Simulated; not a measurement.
# Sb_Zn in ZnS (F-43m), charge −1

Wanted: the geometry of Sb_Zn at charge −1 in ZnS (F-43m), and the states that it brings. We take a cell of 54 host atoms with 1 Zn taken out and 1 Sb put in.

Program: an electronic-structure code. Level of theory: plane-wave PAW DFT, r2SCAN; relaxation and single points of a defect supercell at fixed charge in a uniform background. Results are calculated unless marked as measured.

## 1. The structure

The cell holds 54 atoms: 26 Zn, 27 S and 1 Sb. Cell: a = 11.435 Å, b = 11.435 Å, c = 11.435 Å, α = 60.0°, β = 60.0°, γ = 60.0°. It derives from ZnS (space group F-43m). Nearest the centre at fractional (0.667, 0.333, 0.667): Sb47 at 0.00 Å, S22 at 2.33 Å, S40 at 2.33 Å, S24 at 2.33 Å, S28 at 2.33 Å, Zn43 at 3.81 Å, Zn35 at 3.81 Å, Zn11 at 3.81 Å. The cell carries charge −1.

Known beforehand: the electronic dielectric constant, 6.09, and the static one, 9.21, computed on the host (DFPT, PBEsol, on the r2SCAN cell), and a cell off the functional's own equilibrium shifts the ionic part.

The cell's shortest repeat is 11.4 Å.

## 2. Geometry, r2SCAN

Each atom starts 0.05 Å or so off its site in a random direction: a symmetric start keeps its symmetry, and would miss off-centre moves and Jahn–Teller distortions. Forces are taken at one point at (¼, ¼, ¼). The cell holds 1 electron more than the neutral one, with a uniform background that keeps it neutral on the whole.

Input file qm1.relax/input.yaml:

```yaml
crystal:
  lattice:
    - [0.0, 8.08548368, 8.08548368]
    - [8.08548368, 0.0, 8.08548368]
    - [8.08548368, 8.08548368, 0.0]
  atoms:
    - { symbol: Zn, position: [0.0, 0.0, 0.0] }
    - { symbol: S, position: [0.25, 0.25, 0.25] }
    - { symbol: Zn, position: [0.0, 0.0, 0.33333333] }
    - { symbol: S, position: [0.25, 0.25, 0.58333333] }
    - { symbol: Zn, position: [0.0, 0.0, 0.66666667] }
    - { symbol: S, position: [0.25, 0.25, 0.91666667] }
    - { symbol: Zn, position: [0.0, 0.33333333, 0.0] }
    - { symbol: S, position: [0.25, 0.58333333, 0.25] }
    - { symbol: Zn, position: [0.0, 0.33333333, 0.33333333] }
    - { symbol: S, position: [0.25, 0.58333333, 0.58333333] }
    - { symbol: Zn, position: [0.0, 0.33333333, 0.66666667] }
    - { symbol: S, position: [0.25, 0.58333333, 0.91666667] }
    - { symbol: Zn, position: [0.0, 0.66666667, 0.0] }
    - { symbol: S, position: [0.25, 0.91666667, 0.25] }
    - { symbol: Zn, position: [0.0, 0.66666667, 0.33333333] }
    - { symbol: S, position: [0.25, 0.91666667, 0.58333333] }
    - { symbol: Zn, position: [0.0, 0.66666667, 0.66666667] }
    - { symbol: S, position: [0.25, 0.91666667, 0.91666667] }
    - { symbol: Zn, position: [0.33333333, 0.0, 0.0] }
    - { symbol: S, position: [0.58333333, 0.25, 0.25] }
    - { symbol: Zn, position: [0.33333333, 0.0, 0.33333333] }
    - { symbol: S, position: [0.58333333, 0.25, 0.58333333] }
    - { symbol: Zn, position: [0.33333333, 0.0, 0.66666667] }
    - { symbol: S, position: [0.58333333, 0.25, 0.91666667] }
    - { symbol: Zn, position: [0.33333333, 0.33333333, 0.0] }
    - { symbol: S, position: [0.58333333, 0.58333333, 0.25] }
    - { symbol: Zn, position: [0.33333333, 0.33333333, 0.33333333] }
    - { symbol: S, position: [0.58333333, 0.58333333, 0.58333333] }
    - { symbol: Zn, position: [0.33333333, 0.33333333, 0.66666667] }
    - { symbol: S, position: [0.58333333, 0.58333333, 0.91666667] }
    - { symbol: Zn, position: [0.33333333, 0.66666667, 0.0] }
    - { symbol: S, position: [0.58333333, 0.91666667, 0.25] }
    - { symbol: Zn, position: [0.33333333, 0.66666667, 0.33333333] }
    - { symbol: S, position: [0.58333333, 0.91666667, 0.58333333] }
    - { symbol: Zn, position: [0.33333333, 0.66666667, 0.66666667] }
    - { symbol: S, position: [0.58333333, 0.91666667, 0.91666667] }
    - { symbol: Zn, position: [0.66666667, 0.0, 0.0] }
    - { symbol: S, position: [0.91666667, 0.25, 0.25] }
    - { symbol: Zn, position: [0.66666667, 0.0, 0.33333333] }
    - { symbol: S, position: [0.91666667, 0.25, 0.58333333] }
    - { symbol: Zn, position: [0.66666667, 0.0, 0.66666667] }
    - { symbol: S, position: [0.91666667, 0.25, 0.91666667] }
    - { symbol: Zn, position: [0.66666667, 0.33333333, 0.0] }
    - { symbol: S, position: [0.91666667, 0.58333333, 0.25] }
    - { symbol: Zn, position: [0.66666667, 0.33333333, 0.33333333] }
    - { symbol: S, position: [0.91666667, 0.58333333, 0.58333333] }
    - { symbol: Sb, position: [0.66666667, 0.33333333, 0.66666667] }
    - { symbol: S, position: [0.91666667, 0.58333333, 0.91666667] }
    - { symbol: Zn, position: [0.66666667, 0.66666667, 0.0] }
    - { symbol: S, position: [0.91666667, 0.91666667, 0.25] }
    - { symbol: Zn, position: [0.66666667, 0.66666667, 0.33333333] }
    - { symbol: S, position: [0.91666667, 0.91666667, 0.58333333] }
    - { symbol: Zn, position: [0.66666667, 0.66666667, 0.66666667] }
    - { symbol: S, position: [0.91666667, 0.91666667, 0.91666667] }
  host:
    repeats: [3, 3, 3]
    atoms:
      - { symbol: Zn, position: [0.0, 0.0, 0.0] }
      - { symbol: S, position: [0.75, 0.75, 0.75] }
total_charge: -1
basis:
  ecutwfc: 500
  xc_grid: 2
hamiltonian:
  xc: r2scan
  pseudopotentials: { kind: paw, paw: { folder: soft_1 } }
kpoints:
  mp_grid: { grid: [1, 1, 1], shift: [0.25, 0.25, 0.25] }
scf:
  occupations: { method: fixed }
  max_iter: 80
output:
  forces: true
  charged_corrections:
    epsilon: 6.09
    static_epsilon: 9.21
    defect_position: [0.666667, 0.333333, 0.666667]
relax:
  f_tol: 0.02
  max_steps: 80
  random_displacement: { amplitude: 0.05, seed: 190 }
checkpoint:
  write: "../qm1.relax.run"
  compress: false
  write_wavefunctions: true
  write_every: 100000
```

Launch:

```sh
$ dft run input.yaml --threads 4 --pin off --max-ram 15073MiB --backend cpu --events-out ev --progress --plain --runs-dir out
```

Numbers of over 12 decimals in the logs are rounded to 6 here.

Log:

```text
[... repeated set-up lines and file paths are left out, and long positions are rounded to six places ...]
Engine: dft, aarch64-unknown-linux-gnu
Pseudopotentials: kind: paw
Pseudopotential: Zn, paw, valence charge 12, recommended cutoff 500 eV (meta_gga), soft_1/Zn.paw
Pseudopotential: S, paw, valence charge 6, recommended cutoff 500 eV (meta_gga), soft_1/S.paw
Pseudopotential: Sb, paw, valence charge 15, recommended cutoff 500 eV (meta_gga), soft_1/Sb.paw
Functional definition: r2SCAN
  parameter k0 = 0.174
  parameter k1 = 0.065
  parameter a1 = 4.9479
  exchange = r2scan_x(k0 = k0, k1 = k1, a1 = a1)
  correlation = r2scan_c
Crystal: 54 atoms, lattice volume = 1057.178 Å³
Basis set: ecut = 500 eV, 26813 PW (Γ), exchange–correlation on 180×180×180 points (8 copies of the dense FFT grid, shifted against one another)
Bands: 299, of which v1, the nominal top of the filled ones, is band 245 counted from 1 (244 counted from 0)
Symmetry: 1 space group operations
k-points: 1
Non-local potential: Zn, projectors of the file, l = 0: 2, l = 1: 2, l = 2: 3, l = 3: 1
Non-local potential: S, projectors of the file, l = 0: 2, l = 1: 2, l = 2: 1
Non-local potential: Sb, projectors of the file, l = 0: 2, l = 1: 2, l = 2: 2, l = 3: 1
PAW form: soft (Blöchl's): semilocal exchange-correlation on the pseudo side does not see the compensation charge
PAW frozen core: Zn, regenerated for the run's functional (the file was generated under x = pbe(κ = 0.804, μ = 0.219515), c = pbe(β = 0.066725))
PAW frozen core: S, regenerated for the run's functional (the file was generated under x = pbe(κ = 0.804, μ = 0.219515), c = pbe(β = 0.066725))
PAW frozen core: Sb, regenerated for the run's functional (the file was generated under x = pbe(κ = 0.804, μ = 0.219515), c = pbe(β = 0.066725))
PAW one-centre angular grid: Zn, 590 points (default); XC on 160 Gauss nodes
PAW one-centre angular grid: S, 302 points (default); XC on 160 Gauss nodes
PAW one-centre angular grid: Sb, 590 points (default); XC on 160 Gauss nodes
Initial density: superposition of atomic densities (chi_scale 0.1, normalization cell, long waves kept (reshape's long-wave potential 0.14 eV rms))
Initial wavefunctions: pseudopotential atomic-orbital guess
Functional: x = r2scan, c = r2scan; τ floored in thin density (d = 2e-4 eV/Å³)
SCF iter   1: F=—  HF=-117458.901478 eV  |F-HF|=—  |Δ(HF+E_count)|=         —  Δρ=4.60e-2  dr2=1.79e1  dr2_τ=4.43e-1  ethr=3.10e-3  ⟨swp⟩=5.0  Hψ=1089  notcnv=0  defer=50
preconditioner: auto → Resta (q_TF=auto, 2.400 Å⁻¹)  ε∞=5.5  [insulator: Δε(μ)=0.529 eV  Ē_g=11.757 eV  n_scr=258 (ndim 8)  ℏωp=25.0 eV  f_vac=0.000  ε∞_Penn≈5.5]
SCF iter   2: F=—  HF=-117457.257998 eV  |F-HF|=—  |Δ(HF+E_count)|=    1.64e0  Δρ=1.83e-2  dr2=3.91e0  dr2_τ=3.81e-2  ethr=3.10e-3  ⟨swp⟩=3.0  Hψ=539  notcnv=0  defer=50
SCF iter   3: F=—  HF=-117457.492233 eV  |F-HF|=—  |Δ(HF+E_count)|=   2.34e-1  Δρ=1.45e-2  dr2=2.79e0  dr2_τ=2.87e-2  ethr=7.99e-4  ⟨swp⟩=3.0  Hψ=548  notcnv=0  defer=50
SCF iter   4: F=—  HF=-117457.244759 eV  |F-HF|=—  |Δ(HF+E_count)|=   2.47e-1  Δρ=4.88e-3  dr2=6.81e-1  dr2_τ=1.02e-2  ethr=5.70e-4  ⟨swp⟩=3.0  Hψ=400  notcnv=0  defer=52
SCF iter   5: F=—  HF=-117457.266707 eV  |F-HF|=—  |Δ(HF+E_count)|=   2.19e-2  Δρ=5.06e-3  dr2=1.17e0  dr2_τ=5.45e-3  ethr=1.39e-4  ⟨swp⟩=3.0  Hψ=544  notcnv=0  defer=52
SCF iter   6: F=—  HF=-117457.266528 eV  |F-HF|=—  |Δ(HF+E_count)|=   1.80e-4  Δρ=2.80e-3  dr2=4.30e-1  dr2_τ=4.14e-3  ethr=1.39e-4  ⟨swp⟩=3.0  Hψ=256  notcnv=0  defer=52
SCF iter   7: F=—  HF=-117457.265855 eV  |F-HF|=—  |Δ(HF+E_count)|=   6.72e-4  Δρ=2.68e-3  dr2=4.07e-1  dr2_τ=3.59e-4  ethr=8.78e-5  ⟨swp⟩=2.0  Hψ=252  notcnv=0  defer=52
SCF iter   8: F=—  HF=-117457.255228 eV  |F-HF|=—  |Δ(HF+E_count)|=   1.06e-2  Δρ=2.33e-3  dr2=3.17e-1  dr2_τ=5.04e-4  ethr=8.31e-5  ⟨swp⟩=1.0  Hψ=250  notcnv=0  defer=49
SCF iter   9: F=—  HF=-117457.240757 eV  |F-HF|=—  |Δ(HF+E_count)|=   1.45e-2  Δρ=8.26e-4  dr2=2.71e-2  dr2_τ=4.93e-5  ethr=6.47e-5  ⟨swp⟩=2.0  Hψ=253  notcnv=0  defer=50
SCF iter  10: F=—  HF=-117457.246516 eV  |F-HF|=—  |Δ(HF+E_count)|=   5.76e-3  Δρ=3.32e-3  dr2=6.00e-1  dr2_τ=2.55e-3  ethr=5.53e-6  ⟨swp⟩=3.0  Hψ=576  notcnv=0  defer=52
SCF iter  11: F=—  HF=-117457.241109 eV  |F-HF|=—  |Δ(HF+E_count)|=   5.41e-3  Δρ=1.08e-3  dr2=6.62e-2  dr2_τ=3.65e-4  ethr=5.53e-6  ⟨swp⟩=3.0  Hψ=497  notcnv=0  defer=52
SCF iter  12: F=—  HF=-117457.239878 eV  |F-HF|=—  |Δ(HF+E_count)|=   1.23e-3  Δρ=2.18e-4  dr2=1.64e-3  dr2_τ=9.82e-6  ethr=5.53e-6  ⟨swp⟩=2.0  Hψ=253  notcnv=0  defer=52
SCF iter  13: F=—  HF=-117457.240846 eV  |F-HF|=—  |Δ(HF+E_count)|=   9.68e-4  Δρ=6.04e-4  dr2=2.07e-2  dr2_τ=6.84e-5  ethr=3.34e-7  ⟨swp⟩=2.0  Hψ=463  notcnv=0  defer=49
SCF iter  14: F=—  HF=-117457.240554 eV  |F-HF|=—  |Δ(HF+E_count)|=   2.93e-4  Δρ=2.51e-4  dr2=3.64e-3  dr2_τ=4.91e-6  ethr=3.34e-7  ⟨swp⟩=2.0  Hψ=251  notcnv=0  defer=49
SCF iter  15: F=—  HF=-117457.240510 eV  |F-HF|=—  |Δ(HF+E_count)|=   4.35e-5  Δρ=4.21e-5  dr2=7.99e-5  dr2_τ=8.10e-7  ethr=3.34e-7  ⟨swp⟩=2.0  Hψ=251  notcnv=0  defer=49
SCF iter  16: F=—  HF=-117457.240511 eV  |F-HF|=—  |Δ(HF+E_count)|=   8.29e-7  Δρ=2.49e-5  dr2=3.58e-5  dr2_τ=1.92e-7  ethr=1.63e-8  ⟨swp⟩=2.0  Hψ=251  notcnv=0  defer=49
SCF iter  17: F=-117457.240510 eV  HF=-117457.240511 eV  |F-HF|=1.06e-6  |Δ(HF+E_count)|=   2.45e-7  Δρ=6.42e-6  dr2=1.41e-6  dr2_τ=1.95e-8  ethr=2.04e-9  ⟨swp⟩=3.0  Hψ=1038  notcnv=0
SCF 1 converged in 17 iterations: F = -117457.240510 eV  dr2 = 1.41e-6
  greatest PAW one-centre occupation: 0.996 electrons in one spin orbital (limit 2), on the Sb atom at site 46 (counted from 0), in its partial waves of l = 2
relax step   1: F+E_penalty+E_count = -117457.24050980 eV  Δ(F+E_penalty+E_count) = +0.000e0 eV  max|allowed force component| = 2.919e0 eV/Å  Δτ_max = 0.0000 Å  (17 SCF iters, dr2 threshold 1.00e-5 eV, accepted)
[... the SCF cycles and remarks between the steps are left out from here to the last step ...]
relax step   2: F+E_penalty+E_count = -117459.77446139 eV  Δ(F+E_penalty+E_count) = -2.534e0 eV  max|allowed force component| = 1.686e0 eV/Å  Δτ_max = 0.1984 Å  (13 SCF iters, dr2 threshold 1.00e-4 eV, accepted)
relax step   3: F+E_penalty+E_count = -117461.13440565 eV  Δ(F+E_penalty+E_count) = -1.360e0 eV  max|allowed force component| = 1.544e0 eV/Å  Δτ_max = 0.1966 Å  (8 SCF iters, dr2 threshold 1.00e-4 eV, accepted)
relax step   4: F+E_penalty+E_count = -117461.76561633 eV  Δ(F+E_penalty+E_count) = -6.312e-1 eV  max|allowed force component| = 8.102e-1 eV/Å  Δτ_max = 0.1952 Å  (7 SCF iters, dr2 threshold 1.00e-4 eV, accepted)
[...]
relax step   8: F+E_penalty+E_count = -117462.14393201 eV  Δ(F+E_penalty+E_count) = -1.919e-2 eV  max|allowed force component| = 2.998e-1 eV/Å  Δτ_max = 0.2000 Å  (8 SCF iters, dr2 threshold 3.65e-6 eV, accepted)
relax step   9: F+E_penalty+E_count = -117462.18439646 eV  Δ(F+E_penalty+E_count) = -4.046e-2 eV  max|allowed force component| = 6.157e-2 eV/Å  Δτ_max = 0.0856 Å  (6 SCF iters, dr2 threshold 5.31e-5 eV, accepted)
relax step  10: F+E_penalty+E_count = -117462.19223089 eV  Δ(F+E_penalty+E_count) = -7.834e-3 eV  max|allowed force component| = 6.830e-2 eV/Å  Δτ_max = 0.0534 Å  (8 SCF iters, accepted)
relax step  11: F+E_penalty+E_count = -117462.20962501 eV  Δ(F+E_penalty+E_count) = -1.739e-2 eV  max|allowed force component| = 1.470e-1 eV/Å  Δτ_max = 0.1939 Å  (10 SCF iters, accepted)
relax step  12: F+E_penalty+E_count = -117462.22011793 eV  Δ(F+E_penalty+E_count) = -1.049e-2 eV  max|allowed force component| = 9.535e-2 eV/Å  Δτ_max = 0.0465 Å  (5 SCF iters, dr2 threshold 2.16e-5 eV, accepted)
relax step  13: F+E_penalty+E_count = -117462.23117742 eV  Δ(F+E_penalty+E_count) = -1.106e-2 eV  max|allowed force component| = 4.023e-1 eV/Å  Δτ_max = 0.1934 Å  (8 SCF iters, dr2 threshold 3.83e-6 eV, accepted)
relax step  14: F+E_penalty+E_count = -117462.24608150 eV  Δ(F+E_penalty+E_count) = -1.490e-2 eV  max|allowed force component| = 1.583e-1 eV/Å  Δτ_max = 0.0516 Å  (5 SCF iters, dr2 threshold 6.81e-5 eV, accepted)
relax step  15: F+E_penalty+E_count = -117462.25009764 eV  Δ(F+E_penalty+E_count) = -4.016e-3 eV  max|allowed force component| = 8.093e-2 eV/Å  Δτ_max = 0.0430 Å  (7 SCF iters, dr2 threshold 3.88e-6 eV, accepted)
relax step  16: F+E_penalty+E_count = -117462.25343683 eV  Δ(F+E_penalty+E_count) = -3.339e-3 eV  max|allowed force component| = 4.235e-2 eV/Å  Δτ_max = 0.0237 Å  (6 SCF iters, dr2 threshold 1.01e-6 eV, accepted)
relax step  17: F+E_penalty+E_count = -117462.25517787 eV  Δ(F+E_penalty+E_count) = -1.741e-3 eV  max|allowed force component| = 1.180e-2 eV/Å  Δτ_max = 0.0102 Å  (6 SCF iters, dr2 threshold 4.69e-7 eV, accepted)
iter 1 solved again at ethr=1.63e-11 eV; its pass at ethr=3.10e-3 eV (dr2=8.00e-8 eV) is discarded
SCF iter   1: F=—  HF=-117462.255178 eV  |F-HF|=—  |Δ(HF+E_count)|=         —  Δρ=2.36e-6  dr2=8.00e-8  dr2_τ=2.93e-9  ethr=1.63e-11  ⟨swp⟩=1.0  Hψ=760  notcnv=0  defer=49
SCF iter   2: F=-117462.255178 eV  HF=-117462.255178 eV  |F-HF|=3.73e-9  |Δ(HF+E_count)|=   1.56e-8  Δρ=1.68e-6  dr2=4.14e-8  dr2_τ=3.68e-10  ethr=1.63e-11  ⟨swp⟩=4.0  Hψ=1006  notcnv=0
SCF 18 converged in 2 iterations: F = -117462.255178 eV  dr2 = 4.14e-8
relax step  18: F+E_penalty+E_count = -117462.25517788 eV  Δ(F+E_penalty+E_count) = -1.120e-8 eV  max|allowed force component| = 1.181e-2 eV/Å  Δτ_max = 0.0000 Å  (2 SCF iters, accepted)
NSCF: frozen V_eff on 1 k-points
the band table was solved once a step of the walk had ended and its energy, with any forces and stress, was formed, with the checks that follow a solve (1335 applications of the Hamiltonian). They found nothing against the state; [...]
iter 1 solved again at ethr=8.44e-12 eV; its pass at ethr=3.10e-3 eV (dr2=4.14e-8 eV) is discarded
SCF iter   1: F=—  HF=-117462.255178 eV  |F-HF|=—  |Δ(HF+E_count)|=         —  Δρ=1.68e-6  dr2=4.14e-8  dr2_τ=3.67e-10  ethr=8.44e-12  ⟨swp⟩=1.0  Hψ=830  notcnv=0
SCF iter   2: F=-117462.255178 eV  HF=-117462.255178 eV  |F-HF|=2.44e-9  |Δ(HF+E_count)|=   6.52e-9  Δρ=1.01e-6  dr2=1.91e-8  dr2_τ=1.67e-10  ethr=8.44e-12  ⟨swp⟩=4.0  Hψ=793  notcnv=0
SCF 19 converged in 2 iterations: F = -117462.255178 eV  dr2 = 1.91e-8
NSCF: frozen V_eff on 1 k-points
the band table was solved once a step of the walk had ended and its energy, with any forces and stress, was formed, with the checks that follow a solve (910 applications of the Hamiltonian). They found nothing against the state; [...]
SCF converged after 2 iterations
Free energy (F): -117462.255178 eV
Harris-Foulkes:  -117462.255178 eV  (|F-HF|=2.44e-9)
Internal energy: -117462.255178 eV  (E = F + TS)
E sigma→0 (E₀):  -117462.255178 eV
Fermi energy:    7.519266 eV
--- Per-component energies (eV) ---
  E_band       = -164.106246
  E_kinetic    = 6849.450650
  E_local      = -60818.390436  (includes V_loc(G=0)·N_el)
  E_nonlocal   = 22810.470568
  E_hartree    = 23326.740513
  E_xc         = -4193.602101
  E_vxc        = -3859.377035  (∫ρ·V_xc dr)
  E_paw        = -71052.476389  (= ΣΔE_a)
  E_vpaw       = -11987.828617  (= ΣTr[D̂ρ^β])
  E_aug_tail   = 0.001901  (compensation charges beyond the density's cutoff)
  E_vtau       = 188.085303  (kinetic-family band-sum trace: ∫τ·v_τ [+ j·A + Jᵃ·Aᵃ] dr)
  E_ewald      = -34377.244201
  E_core_change = -7.205683  (= ΣΔE_core)
  E_smearing   = -0.000000  (= −TS)
  E_closure    = -0.000000  (closes the sum)
  E_deformation_potential = -12.122190  (in the stress; not in F)
  Σ components = -117462.255178   (vs F -117462.255178, Δ=0.00e0)
--- Forces (eV/Å), atoms counted from 1 ---
  atom   1  Zn    -0.00019505     0.00134862    -0.00032269
  atom   2  S     -0.00874790     0.00430642     0.00509729
  [... 8 atoms left out ...]
  atom  11  Zn     0.00313672    -0.00166933    -0.00024512
  [... 10 atoms left out ...]
  atom  22  S     -0.00025621     0.00047447     0.00406049
  [... 1 atom left out ...]
  atom  24  S     -0.00122848     0.00188919     0.00040016
  atom  25  Zn     0.00107485     0.00004444    -0.00249000
  [... 2 atoms left out ...]
  atom  28  S     -0.00078715     0.00276029     0.00571182
  [... 6 atoms left out ...]
  atom  35  Zn    -0.00228779     0.00221309    -0.00749383
  [... 4 atoms left out ...]
  atom  40  S     -0.00534575     0.00185748    -0.00208683
  [... 2 atoms left out ...]
  atom  43  Zn    -0.00010155    -0.00034920     0.00002913
  [... 3 atoms left out ...]
  atom  47  Sb    -0.00088454    -0.00233240    -0.00569146
  [... 5 atoms left out ...]
  atom  53  Zn    -0.00035513    -0.00106302    -0.00065421
  [... 1 atom left out ...]
  max |Σ_I F_I| component: 1.02e-3 eV/Å
--- Charged-cell corrections in eV (Makov–Payne, q = -1.000 e, ε = 9.210) ---
  F (periodic)     = -117462.255178  (uncorrected; the corrections below are reported, never added to it)
  E_corr1          = +0.221642  (monopole, q²α_M/2εL)
  F Makov-Payne    = -117462.033536  (F + E_corr1; no measured alignment; for a localised charge, not one spread in a band: unchecked)
  no potential alignment in this run, which stands beside a crystal: run the host's input off dft write-host-input, and read the two finished runs by dft place-levels (neither reads a slab, a wire or a sheet, whose cell leaves a vacuum)
--- Band table (eV) ---
  k-point 0: bands = ["-22.3338", "-22.3265", "-22.0274", "-21.9993", [... 291 left out ...] "12.9536", "13.0267", "13.0659", "13.0896"]
--- Relaxed structure (18 steps of the walk, 18 accepted, 0 SCFs on fresh bases) ---
  F+E_penalty+E_count = -117462.25517788 eV   max|allowed force component| = 1.181e-2 eV/Å
  atoms:
    - { symbol: Zn, position: [-0.002561, -0.001948, 0.001172] }
    - { symbol: S, position: [0.231067, 0.257213, 0.256834] }
    [... 8 atoms left out ...]
    - { symbol: Zn, position: [0.012412, 0.322493, 0.673242] }
    [... 10 atoms left out ...]
    - { symbol: S, position: [0.589480, 0.247245, 0.581420] }
    [... 1 atom left out ...]
    - { symbol: S, position: [0.569132, 0.247191, 0.927977] }
    - { symbol: Zn, position: [0.328951, 0.325865, 0.013651] }
    [... 2 atoms left out ...]
    - { symbol: S, position: [0.564113, 0.626643, 0.566471] }
    [... 6 atoms left out ...]
    - { symbol: Zn, position: [0.325505, 0.663553, 0.672964] }
    [... 4 atoms left out ...]
    - { symbol: S, position: [0.999213, 0.202964, 0.572981] }
    [... 2 atoms left out ...]
    - { symbol: Zn, position: [0.658243, 0.328357, -0.000834] }
    [... 3 atoms left out ...]
    - { symbol: Sb, position: [0.730386, 0.361696, 0.591348] }
    [... 5 atoms left out ...]
    - { symbol: Zn, position: [0.663462, 0.670936, 0.666626] }
    [... 1 atom left out ...]
```

Elapsed: 8.7 min, on 4 threads of Arm Neoverse V1, shared host; peak memory 3 GiB.

Step by step:

```csv
step,energy less that of the first step (eV),largest force component (eV/Å)
1,0.0000,2.9194
2,-2.5340,1.6862
3,-3.8939,1.5443
4,-4.5251,0.8102
5,-4.7210,1.1576
6,-4.8370,0.3017
7,-4.8842,0.2318
8,-4.9034,0.2998
9,-4.9439,0.0616
10,-4.9517,0.0683
11,-4.9691,0.1470
12,-4.9796,0.0953
13,-4.9907,0.4023
14,-5.0056,0.1583
15,-5.0096,0.0809
16,-5.0129,0.0423
17,-5.0147,0.0118
18,-5.0147,0.0118
```

The atoms that moved most (Å, from the sites as typed, ahead of the random displacement, the mean shift of all atoms taken out):

```csv
atom,dx,dy,dz,length
Sb47,-0.372,-0.094,0.748,0.840
S40,-0.456,0.584,0.290,0.796
S28,0.222,-0.292,0.198,0.416
Zn9,0.236,-0.224,-0.232,0.399
Zn5,-0.103,0.190,-0.126,0.250
S2,0.121,-0.098,-0.092,0.181
S4,0.014,0.118,0.103,0.157
Zn11,-0.027,0.154,0.016,0.157
```

The largest force component ends at 0.0118 eV/Å, within the tolerance of 0.02 eV/Å. The energy fell by 5.01 eV, counted from the randomly displaced start.

Neighbours of Sb47 at the end:

```
atom  distance (Å)
 S22         2.600
 S28         2.606
 S40         2.635
 Zn9         2.705
 S24         3.195
Zn51         3.409
Zn11         3.554
Zn45         3.600
```

Among the bonds that opened: S24–Sb47 2.33 to 3.19 Å.

(Continued in part 2 of 2.)

[Logs are printed without paths, hosts, clocks, repeated set-up lines and the standing remarks that a program may print on its own settings, such as how far it seeks lower states.]

[Hosts, paths, dates, database ids (printed as entryN), source tags and the programs' standing remarks are cut or masked in the printed files.]

[A defect's name tells the site on which it was built; relaxed atoms can leave that site.]

[For some hosts the program warned that the k-mesh of the response run may be too coarse for force constants and the static dielectric constant; such warnings are not shown here.]
